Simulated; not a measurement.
# SiO2 (R32): the gap under strain at three levels

Wanted: gap changes of SiO2 (R32) under several strains (per length; ions relaxed at each).

Method: a semilocal functional, HSE06 and G0W0, plane waves, PAW.

### 1. The structure

Symmetry: R32, No. 155, trigonal system. The conventional cell has a = 7.951 Å, b = 7.951 Å, c = 7.850 Å, α = 90.00°, β = 90.00°, γ = 120.00°. Nearest to Si lie 4 O at 1.61 to 1.62 Å. Nearest to O lie 2 Si at 1.62 Å. O has 2 Si at 1.61 Å nearest. Farther neighbours and most contacts between anions are not listed.

The start is the Materials Project's (PBE, PBE+U or r2SCAN) relaxed structure.

### 2. Unstrained: relaxing the ions

A relaxation at this level of theory: leftover forces would pass straight into the levels.

This step: DFT, LDA, plane waves, PAW; PAW set soft_1.

Contents of input.yaml:

```yaml
crystal:
  lattice:
    - [3.9755720963, 2.29529762, 2.6165425814]
    - [-3.9755720963, 2.29529762, 2.6165425814]
    - [0.0, -4.59059524, 2.6165425814]
  atoms:
    - { symbol: Si, position: [0.71567092, 0.28432908, 0.5] }
    - { symbol: Si, position: [0.5, 0.71567092, 0.28432908] }
    - { symbol: Si, position: [0.28432908, 0.5, 0.71567092] }
    - { symbol: O, position: [0.30948823, 0.69051177, 0.5] }
    - { symbol: O, position: [0.5, 0.30948823, 0.69051177] }
    - { symbol: O, position: [0.69051177, 0.5, 0.30948823] }
    - { symbol: O, position: [0.0, 0.33351834, 0.66648167] }
    - { symbol: O, position: [0.66648167, 0.0, 0.33351834] }
    - { symbol: O, position: [0.33351834, 0.66648167, 0.0] }
kpoints:
  mp_grid: { grid: [4, 4, 4] }
hamiltonian:
  xc: lda
  pseudopotentials: { kind: paw, paw: { folder: soft_1 }, xc_functional: pbe }
scf:
  occupations: { method: fermi_dirac, width: 0.02 }
relax:
  f_tol: 0.01
```

On the command line:

```bash
dft run input.yaml --threads 3 --pin off --max-ram 92160MiB --backend cuda --events-out ev --progress --plain --runs-dir out --devices 1 --max-vram 13GiB
```

Numbers of over 12 decimals in the logs are rounded to 6 here.

The program printed:

```text
GPUs: using 1 of 1 available (devices: 1).
Engine: dft, x86_64-unknown-linux-gnu
Pseudopotentials: kind: paw
Pseudopotential: Si, paw, valence charge 4, recommended cutoff 420 eV (normal), soft_1/Si.paw
Pseudopotential: O, paw, valence charge 6, recommended cutoff 420 eV (normal), soft_1/O.paw
Functional definition: SPW92
  exchange = slater_x
  correlation = pw_c
device memory: the entry about to start is reckoned to put 1.8 GiB on a device that reports 21.1 GiB free (of which the cap on the GPU budget leaves the run 13.0 GiB)
GPU FFT provider: cuFFT
GPU libraries: cuBLAS 13.8.2, cuFFT 12.4.0, cuSOLVER 12.3.4
Crystal: 9 atoms, lattice volume = 143.258 Å³
Basis set: ecut = 420 eV, 2799 PW (Γ)
Bands: 33, of which v1, the nominal top of the filled ones, is band 24 counted from 1 (23 counted from 0)
Symmetry: 6 space group operations
Space group: R32 (ITA 155), of the structure as read, at distance tolerance 5.2e-5 Å
k-points: 13 of 64 (time reversal used)
Non-local potential: Si, projectors of the file, l = 0: 2, l = 1: 2, l = 2: 1
Non-local potential: O, projectors of the file, l = 0: 2, l = 1: 2, l = 2: 1
PAW form: soft (Blöchl's): semilocal exchange-correlation on the pseudo side does not see the compensation charge
PAW frozen core: Si, regenerated for the run's functional, and the local potential with it (the file was generated under x = pbe(κ = 0.804, μ = 0.219515), c = pbe(β = 0.066725))
PAW frozen core: O, regenerated for the run's functional, and the local potential with it (the file was generated under x = pbe(κ = 0.804, μ = 0.219515), c = pbe(β = 0.066725))
PAW one-centre angular grid: Si, 110 points (default); XC on 64 Gauss nodes
PAW one-centre angular grid: O, 110 points (default); XC on 64 Gauss nodes
Initial density: superposition of atomic densities (chi_scale 0.1, normalization cell, long waves kept (reshape's long-wave potential 0.03 eV rms))
Initial wavefunctions: pseudopotential atomic-orbital guess
GPU buffer pool allocated for 46656 grid points (all kernels)
GPU transforms: local potential and band sums: pruned to the plane-wave sphere, on 36×36×36
Functional: x = slater, c = lda
SCF iter   1: F=—  HF=-5172.687320 eV  |F-HF|=—  |Δ(HF+E_count)|=         —  Δρ=1.12e-1  dr2=1.62e1  ethr=3.10e-3  ⟨swp⟩=7.2  Hψ=2216  notcnv=0
preconditioner: auto → Resta (q_TF=auto, 2.274 Å⁻¹)  ε∞=2.5  [insulator: Δε(μ)=7.287 eV  Ē_g=17.790 eV  σ=0.020 eV  W_gap=1.00  n_scr=24 (ndim 8)  ℏωp=21.5 eV  f_vac=0.199  D(μ)=0.00/eV (n_scr^D=0)  ε∞_Penn≈2.5]
SCF iter   2: F=—  HF=-5168.103965 eV  |F-HF|=—  |Δ(HF+E_count)|=    4.58e0  Δρ=4.01e-2  dr2=9.93e-1  ethr=3.10e-3  ⟨swp⟩=4.8  Hψ=1243  notcnv=0  defer=38
[...]
SCF iter   7: F=—  HF=-5167.805025 eV  |F-HF|=—  |Δ(HF+E_count)|=   1.14e-4  Δρ=6.58e-5  dr2=7.82e-6  ethr=3.58e-7  ⟨swp⟩=2.0  Hψ=624  notcnv=0  defer=39
SCF iter   8: F=-5167.805046 eV  HF=-5167.805045 eV  |F-HF|=9.82e-7  |Δ(HF+E_count)|=   2.06e-5  Δρ=9.82e-6  dr2=2.58e-7  ethr=5.21e-9  ⟨swp⟩=5.0  Hψ=1632  notcnv=0
SCF 1 converged in 8 iterations: F = -5167.805046 eV  dr2 = 2.58e-7
[...]
relax step   1: F+E_penalty+E_count = -5167.80504618 eV  Δ(F+E_penalty+E_count) = +0.000e0 eV  max|allowed force component| = 1.481e-1 eV/Å  Δτ_max = 0.0000 Å  (8 SCF iters, dr2 threshold 2.50e-6 eV, accepted)
[...]
relax step   2: F+E_penalty+E_count = -5167.80624778 eV  Δ(F+E_penalty+E_count) = -1.202e-3 eV  max|allowed force component| = 7.505e-2 eV/Å  Δτ_max = 0.0026 Å  (4 SCF iters, dr2 threshold 1.37e-6 eV, accepted)
[...]
relax step   5: F+E_penalty+E_count = -5167.80754854 eV  Δ(F+E_penalty+E_count) = -1.016e-8 eV  max|allowed force component| = 3.964e-4 eV/Å  Δτ_max = 0.0000 Å  (2 SCF iters, accepted)
SCF converged after 2 iterations
Free energy (F): -5167.807549 eV
Harris-Foulkes:  -5167.807549 eV  (|F-HF|=1.10e-8)
Internal energy: -5167.807549 eV  (E = F + TS)
E sigma→0 (E₀):  -5167.807549 eV
Fermi energy:    2.776214 eV
--- Per-component energies (eV) ---
  E_band       = -322.990032
  E_kinetic    = 1160.015794
  E_local      = -3837.781411  (includes V_loc(G=0)·N_el)
  E_nonlocal   = 396.636362
  E_hartree    = 1465.472441
  E_xc         = -592.622087
  E_vxc        = -690.400912  (∫ρ·V_xc dr)
  E_paw        = -2373.337188  (= ΣΔE_a)
  E_vpaw       = -282.404071  (= ΣTr[D̂ρ^β])
  E_aug_tail   = 0.005116  (compensation charges beyond the density's cutoff)
  E_ewald      = -1387.031096
  E_core_change = 0.834521  (= ΣΔE_core)
  E_smearing   = -0.000000  (= −TS)
  E_closure    = 0.000000  (closes the sum)
  Σ components = -5167.807549   (vs F -5167.807549, Δ=0.00e0)
--- Forces (eV/Å), atoms counted from 1 ---
  atom   1  Si    -0.00003347     0.00000000     0.00000000
  atom   2  Si     0.00001673    -0.00002898     0.00000000
  atom   3  Si     0.00001673     0.00002898     0.00000000
  atom   4  O      0.00039637     0.00000000     0.00000000
  atom   5  O     -0.00019818     0.00034326     0.00000000
  atom   6  O     -0.00019818    -0.00034326     0.00000000
  atom   7  O     -0.00008068     0.00013973     0.00000000
  atom   8  O     -0.00008068    -0.00013973     0.00000000
  atom   9  O      0.00016135    -0.00000000    -0.00000000
  max |Σ_I F_I| component: 1.04e-16 eV/Å
--- Relaxed structure (5 steps of the walk, 5 accepted, 0 SCFs on fresh bases) ---
  F+E_penalty+E_count = -5167.80754854 eV   max|allowed force component| = 3.964e-4 eV/Å
  atoms:
    - { symbol: Si, position: [0.715095, 0.284905, 0.500000] }
    - { symbol: Si, position: [0.500000, 0.715095, 0.284905] }
    - { symbol: Si, position: [0.284905, 0.500000, 0.715095] }
    - { symbol: O, position: [0.309745, 0.690255, 0.5] }
    - { symbol: O, position: [0.500000, 0.309745, 0.690255] }
    - { symbol: O, position: [0.690255, 0.5, 0.309745] }
    - { symbol: O, position: [0.0, 0.335059, 0.664941] }
    - { symbol: O, position: [0.664941, 0.0, 0.335059] }
    - { symbol: O, position: [0.335059, 0.664941, -5.551115123125783e-17] }
```

Run time: 12 s. Hardware: 1 × NVIDIA H100 80GB HBM3 (shared by 6 runs) with 3 threads of AMD EPYC 7R13 (Zen 3), shared host; peak memory 0.93 GiB; 25 s of CPU time.

Step by step:

| step | energy less that of the first step (eV) | largest force component (eV/Å) |
| --- | --- | --- |
| 1 | 0.0000 | 0.1481 |
| 2 | -0.0012 | 0.0751 |
| 3 | -0.0024 | 0.0356 |
| 4 | -0.0025 | 0.0004 |
| 5 | -0.0025 | 0.0004 |

The run keeps the 6 symmetry operations that it works with, so distortions that break them were not tested.

The atoms that moved most (Å):

| atom | dx | dy | dz | length |
| --- | --- | --- | --- | --- |
| O8 | -0.006 | -0.011 | 0.000 | 0.012 |
| O9 | 0.012 | 0.000 | 0.000 | 0.012 |
| O7 | -0.006 | 0.011 | 0.000 | 0.012 |

### 3. Unstrained: LDA

Contents of input.yaml:

```yaml
crystal:
  lattice:
    - [3.9755720963, 2.29529762, 2.6165425814]
    - [-3.9755720963, 2.29529762, 2.6165425814]
    - [0.0, -4.59059524, 2.6165425814]
  atoms:
    - { symbol: Si, position: [0.7150947526, 0.2849052474, 0.5] }
    - { symbol: Si, position: [0.5, 0.7150947526, 0.2849052474] }
    - { symbol: Si, position: [0.2849052474, 0.5, 0.7150947526] }
    - { symbol: O, position: [0.3097447539, 0.6902552461, 0.5] }
    - { symbol: O, position: [0.5, 0.3097447539, 0.6902552461] }
    - { symbol: O, position: [0.6902552461, 0.5, 0.3097447539] }
    - { symbol: O, position: [0.0, 0.3350585944, 0.6649414056] }
    - { symbol: O, position: [0.6649414056, 0.0, 0.3350585944] }
    - { symbol: O, position: [0.3350585944, 0.6649414056, 0.0] }
kpoints:
  mp_grid: { grid: [4, 4, 4] }
  band_path:
    path:
      - [0.0, 0.0, 0.0]
      - [0.5, 0.0, 0.0]
      - [0.5, -0.5, 0.5]
      - [0.38325066, -0.61674934, 0.38325066]
      - [0.5, -0.5, 0.0]
      - [0.19162533, 0.19162533, 0.19162533]
    npoints: 1
hamiltonian:
  xc: lda
  pseudopotentials: { kind: paw, paw: { folder: soft_1 }, xc_functional: pbe }
scf:
  occupations: { method: fermi_dirac, width: 0.02 }
  n_extra_bands: 7
output:
  eigenvalues: true
  forces: true
  stress: true
```

The program printed:

```text
[...]
GPUs: using 1 of 1 available (devices: 1).
[...]
GPU FFT provider: cuFFT
GPU libraries: cuBLAS 13.8.2, cuFFT 12.4.0, cuSOLVER 12.3.4
Crystal: 9 atoms, lattice volume = 143.258 Å³
Basis set: ecut = 420 eV, 2799 PW (Γ)
Bands: 31, of which v1, the nominal top of the filled ones, is band 24 counted from 1 (23 counted from 0)
Symmetry: 6 space group operations
[...]
k-points: 13 of 64 (time reversal used)
[...]
GPU buffer pool allocated for 46656 grid points (all kernels)
[...]
SCF iter   1: F=—  HF=-5172.733519 eV  |F-HF|=—  |Δ(HF+E_count)|=         —  Δρ=1.12e-1  dr2=1.63e1  ethr=3.10e-3  ⟨swp⟩=8.0  Hψ=2186  notcnv=0
[...]
SCF iter   9: F=-5167.807549 eV  HF=-5167.807549 eV  |F-HF|=2.79e-8  |Δ(HF+E_count)|=   9.88e-7  Δρ=2.22e-6  dr2=1.02e-8  ethr=2.08e-10  ⟨swp⟩=14.8  Hψ=2686  notcnv=0
SCF 1 converged in 9 iterations: F = -5167.807549 eV  dr2 = 1.02e-8
[...]
NSCF: frozen V_eff on 6 k-points
SCF converged after 9 iterations
Free energy (F): -5167.807549 eV
[...]
Internal energy: -5167.807549 eV  (E = F + TS)
E sigma→0 (E₀):  -5167.807549 eV
Fermi energy:    2.776308 eV
[...]
--- Forces (eV/Å), atoms counted from 1 ---
  atom   1  Si    -0.00009317     0.00000000     0.00000000
  atom   2  Si     0.00004659    -0.00008069    -0.00000000
  atom   3  Si     0.00004659     0.00008069    -0.00000000
  atom   4  O      0.00035581     0.00000000     0.00000000
  atom   5  O     -0.00017791     0.00030814     0.00000000
  atom   6  O     -0.00017791    -0.00030814     0.00000000
  atom   7  O     -0.00005549     0.00009611     0.00000000
  atom   8  O     -0.00005549    -0.00009611     0.00000000
  atom   9  O      0.00011098    -0.00000000     0.00000000
  max |Σ_I F_I| component: 1.03e-16 eV/Å
--- Stress (GPa, compression-positive) ---
       -0.580783       0.000000      -0.000000
        0.000000      -0.580783       0.000000
       -0.000000       0.000000      -1.248330
  P = ⅓ Tr σ = -0.8033 GPa (-8.033 kbar)
--- Band table (eV; the first three rows and the last of 13) ---
  k-point 0: bands = [... 20 lower, -0.8554, -0.3788, -0.3788, -0.0379, 5.5503, 9.0699, 9.1307, 9.3303, ... 3 higher]
  k-point 1: bands = [... 20 lower, -0.8530, -0.6901, -0.2292, -0.1148, 6.1055, 8.5855, 9.0013, 9.5102, ... 3 higher]
  k-point 2: bands = [... 20 lower, -0.8845, -0.8129, -0.3076, -0.0566, 7.1680, 7.6345, 8.7375, 9.4533, ... 3 higher]
  k-point 12: bands = [... 20 lower, -1.0114, -1.0059, -0.7997, -0.7997, 8.5320, 8.9578, 9.3342, 9.3342, ... 3 higher]
```

Run time: 6 s. Hardware: 1 × NVIDIA H100 80GB HBM3 (shared by 6 runs) with 3 threads; peak memory 0.92 GiB.

This step gave:

| Item | Value |
| --- | --- |
| pressure | -0.8033 GPa |
| gap | 5.546 eV |
| valence top at | k = (0.192, 0.192, 0.192) |
| conduction bottom at | Γ |
| least direct gap | 5.588 eV |

The gap is indirect, with the least direct gap 0.04 eV higher.

### 4. Unstrained: G0W0

Now the one-shot GW correction: screening in the RPA, then the self-energy of the levels asked for. This step takes PAW set soft_1 files.

This step: G0W0 on LDA, plane waves, PAW; PAW set soft_1.

input.yaml, the sections that differ from step 3:

```yaml
kpoints:
  mp_grid: { grid: [2, 2, 2] }
scf:
  occupations: { method: fixed }
gw:
  n_empty_bands: 538
  ecut_chi: 140
  qp_bands: [v3, c3]
  qp_kpoints: band_edges
  screening: { model: contour_deformation }
# crystal, hamiltonian: as in step 3
# output: removed
```

The program printed:

```text
GPUs: using 1 of 1 available (devices: 1).
[...]
concurrent solve slots: 2 of 3 are kept, ahead of what memory takes: no pass of the eigensolver takes more rounds on 2
[...]
GPU FFT provider: cuFFT
GPU libraries: cuBLAS 13.8.2, cuFFT 12.4.0, cuSOLVER 12.3.4
Crystal: 9 atoms, lattice volume = 143.258 Å³
Basis set: ecut = 420 eV, 2799 PW (Γ)
Bands: 33, of which v1, the nominal top of the filled ones, is band 24 counted from 1 (23 counted from 0)
Symmetry: 6 space group operations
[...]
k-points: 4 of 8
[...]
GPU buffer pool allocated for 46656 grid points (all kernels)
[...]
SCF iter   1: F=—  HF=-5172.722634 eV  |F-HF|=—  |Δ(HF+E_count)|=         —  Δρ=1.12e-1  dr2=1.63e1  ethr=3.10e-3  ⟨swp⟩=4.8  Hψ=586  notcnv=0  defer=21
[...]
SCF iter   9: F=-5167.779586 eV  HF=-5167.779586 eV  |F-HF|=2.90e-8  |Δ(HF+E_count)|=   1.30e-6  Δρ=2.39e-6  dr2=1.18e-8  ethr=2.08e-10  ⟨swp⟩=13.8  Hψ=654  notcnv=0
SCF 1 converged in 9 iterations: F = -5167.779586 eV  dr2 = 1.18e-8
[...]
G₀W₀ screening: q 1/4
[... further progress lines ...]
[...]
SCF converged after 9 iterations
Free energy (F): -5167.779586 eV
[...]
Internal energy: -5167.779586 eV  (E = F + TS)
E sigma→0 (E₀):  -5167.779586 eV
Fermi energy:    -0.032807 eV
[...]
--- Band table (eV) ---
  k-point 0: bands = [... 20 lower, -0.8508, -0.3740, -0.3740, -0.0328, 5.5518, 9.0718, 9.1317, 9.3311, ... 5 higher]
  k-point 1: bands = [... 20 lower, -0.8800, -0.8084, -0.3027, -0.0518, 7.1698, 7.6363, 8.7384, 9.4542, ... 5 higher]
  k-point 2: bands = [... 20 lower, -0.9864, -0.8250, -0.4540, -0.1802, 7.8380, 8.4298, 8.6941, 9.0248, ... 5 higher]
  k-point 3: bands = [... 20 lower, -1.0070, -1.0020, -0.7953, -0.7953, 8.5335, 8.9597, 9.3365, 9.3365, ... 5 higher]
--- G₀W₀: contour deformation, 6 samples at zero and on the imaginary axis and 1 off it, 8 q-points, 538 empty bands' worth ---
  eigenvalues of the whole cell's RPA ε∞ on this k-mesh (on a slab, of 1 + 4πα/V) = 2.0713, 2.0713, 2.1214; static W/v taken at q = 0 is 0.479137
  bands read: the sum over 562 bands ends inside a degenerate multiplet in 1 slot, whose members it reads at an even weight; the widest, k=0: bands 562 to 563 (counted from 1) at 1/2 each
  gw.qp_kpoints: band_edges: 4 of 4 stored k-points solved, in 1 pass; an edge of the gap read off the rows below is read off those points alone
    ik  band        ε_KS         Σx   Σc(E_QP)       V_xc       Z   E_QP_lin       E_QP  E_QP is
     0    22     -0.3740   -26.3222     4.0139   -20.4602  0.8041    -2.2529    -2.2221  root
     0    23     -0.3740   -26.3222     4.0139   -20.4602  0.8041    -2.2529    -2.2221  root
     0    24     -0.0328   -26.7082     3.9788   -20.9250  0.8054    -1.8652    -1.8371  root
     0    25      5.5518    -5.8068    -3.0522   -10.2882  0.8768     6.9920     6.9810  root
     0    26      9.0718    -4.9537    -3.1203    -9.6604  0.8678    10.6750    10.6582  root
     0    27      9.1317    -7.8150    -4.0789   -14.0751  0.8584    11.3456    11.3128  root
     1    22     -0.8084   -26.2158     4.0979   -20.2115  0.8029    -2.7486    -2.7146  root
     1    23     -0.3027   -26.5244     4.0435   -20.6416  0.8036    -2.1721    -2.1418  root
[...]
3    24     -0.7953   -25.9701     4.0378   -20.0410  0.8026    -2.7201    -2.6865  root
     3    25      8.5335    -3.9795    -2.7770    -8.0618  0.8788     9.8492     9.8388  root
     3    26      8.9597    -5.6016    -3.1105   -10.3452  0.8651    10.6106    10.5928  root
     3    27      9.3365    -8.6009    -4.0311   -14.8056  0.8483    11.5451    11.5100  root
```

Wall time 11 s (1 × NVIDIA H100 80GB HBM3 (shared by 6 runs) with 3 threads); peak memory 1.3 GiB.

This step gave:

```
bands summed                                 : 562
RPA ε∞ on this mesh (eigenvalues)            : 2.071, 2.071, 2.121
plane waves in the screening matrix          : 533
q-points in the mesh                         : 8
G0W0 gap on the mesh                         : 8.818 eV
k of the valence top                         : 0, 0, 0
k of the conduction bottom                   : 0, 0, 0
starting gap on the mesh                     : 5.585 eV
Z at the valence top                         : 0.8054
Z at the conduction bottom                   : 0.8768
least direct G0W0 gap on the computed points : 8.818 eV
```

The gap on the mesh goes from 5.58 eV to 8.82 eV, a correction of +3.23 eV. Between the two edge states, bare exchange in place of the xc potential would open the gap by 10.26 eV, and correlation takes back 7.03 eV. The start differs from the 5.55 eV found before because this mesh misses an edge.

### 5. Unstrained: HSE06

HSE06 mixes in a quarter of exact exchange at short range. Exchange couples all pairs of k points, which makes a full band path dear, so levels are read on the mesh and at chosen points.

This step: DFT, HSE06, plane waves, PAW; PAW set soft_1.

input.yaml, as its differences from that of step 4:

```diff
@@ -16,13 +16,19 @@
 kpoints:
-  mp_grid: { grid: [2, 2, 2] }
+  mp_grid: { grid: [4, 4, 4] }
+  band_path:
+    path:
+      - [0.0, 0.0, 0.0]
+      - [0.5, 0.0, 0.0]
+      - [0.5, -0.5, 0.5]
+      - [0.38325066, -0.61674934, 0.38325066]
+      - [0.5, -0.5, 0.0]
+      - [0.19162533, 0.19162533, 0.19162533]
+    npoints: 1
 hamiltonian:
-  xc: lda
-  pseudopotentials: { kind: paw, paw: { folder: soft_1 }, xc_functional: pbe }
+  xc: hse06
+  pseudopotentials: { kind: paw, paw: { folder: soft_1 } }
 scf:
   occupations: { method: fixed }
-gw:
-  n_empty_bands: 538
-  ecut_chi: 140
-  qp_bands: [v3, c3]
-  qp_kpoints: band_edges
-  screening: { model: contour_deformation }
+  n_extra_bands: 7
+output:
+  eigenvalues: true
```

The program printed:

```text
[...]
GPUs: using 1 of 1 available (devices: 1).
[...]
davidson cushion auto → on  (no smearing: the cushion is to keep the highest requested band from converging to the state above it; pin scf.eigensolver.cushion to override)
[...]
GPU FFT provider: cuFFT
GPU libraries: cuBLAS 13.8.2, cuFFT 12.4.0, cuSOLVER 12.3.4
Crystal: 9 atoms, lattice volume = 143.258 Å³
Basis set: ecut = 420 eV, 2799 PW (Γ)
Bands: 31, of which v1, the nominal top of the filled ones, is band 24 counted from 1 (23 counted from 0)
Symmetry: 6 space group operations
[...]
k-points: 13 of 64 (time reversal used)
[...]
GPU buffer pool allocated for 46656 grid points (all kernels)
[...]
SCF iter   1: F=—  HF=-5327.237518 eV  |F-HF|=—  |Δ(HF+E_count)|=         —  Δρ=1.21e-1  dr2=1.88e1  ethr=1.00e-1  ⟨swp⟩=4.7  Hψ=1494  notcnv=0
[...]
hybrid outer 2: dexx = +6.730e-7 eV, tail = 1.35e-8 eV, Δε = 3.61e-3 eV (about 8.12e-5 eV left of the loop's levels)
[...]
hybrid SCF converged: 2 outer / 9 inner (+5 warm-up), last move |dexx| = 6.73e-7 eV, tail = 1.35e-8 eV
Stability not checked: this state was not tested for a lower state beside it, because the functional holds exact exchange (a hybrid, or Hartree-Fock), whose exchange loop this test does not read (fock_operator; see scf.lower_state_search)
Free energy (F): -5323.085191 eV
Frozen-core exchange: fock
[...]
Internal energy: -5323.085191 eV  (E = F + TS)
E sigma→0 (E₀):  -5323.085191 eV
Fermi energy:    -1.032295 eV
[...]
--- Band table (eV; the first three rows and the last of 13) ---
  k-point 0: bands = [... 20 lower, -1.9085, -1.3893, -1.3893, -1.0328, 6.4669, 10.1020, 10.4031, 10.6163, ... 3 higher]
  k-point 1: bands = [... 20 lower, -1.9005, -1.7101, -1.2384, -1.1169, 7.0348, 9.6054, 10.2365, 10.7590, ... 3 higher]
  k-point 2: bands = [... 20 lower, -1.9287, -1.8554, -1.3268, -1.0590, 8.2057, 8.5172, 9.9385, 10.6689, ... 3 higher]
  k-point 12: bands = [... 20 lower, -2.0562, -2.0136, -1.8353, -1.8353, 9.4002, 10.0001, 10.6039, 10.6039, ... 3 higher]
```

Elapsed: 23 s, on 1 × NVIDIA H100 80GB HBM3 (shared by 6 runs) with 3 threads; peak memory 1.3 GiB.

Numbers from this step:

- gap: 7.465 eV
- valence top at: k = (0.192, 0.192, 0.192)
- conduction bottom at: Γ
- least direct gap: 7.500 eV
- exact-exchange fraction: 0.25

The gap stands +1.92 eV against LDA.

[end of part 1 of 4]

[Paths, hosts, dates, memory and timing lines, banners, echoed tables and standing remarks are left out of the program output.]

[Logs are printed without paths, hosts, clocks, repeated set-up lines and the standing remarks that a program may print on its own settings, such as how far it seeks lower states.]

[Runs of the session that timed out or met a known fault of the program may be left out.]

[Cells called generated may have been cut or substituted from an entry of the Crystallography Open Database or the Materials Project.]

[Hosts, paths, dates, database ids (printed as entryN), source tags and the programs' standing remarks are cut or masked in the printed files.]
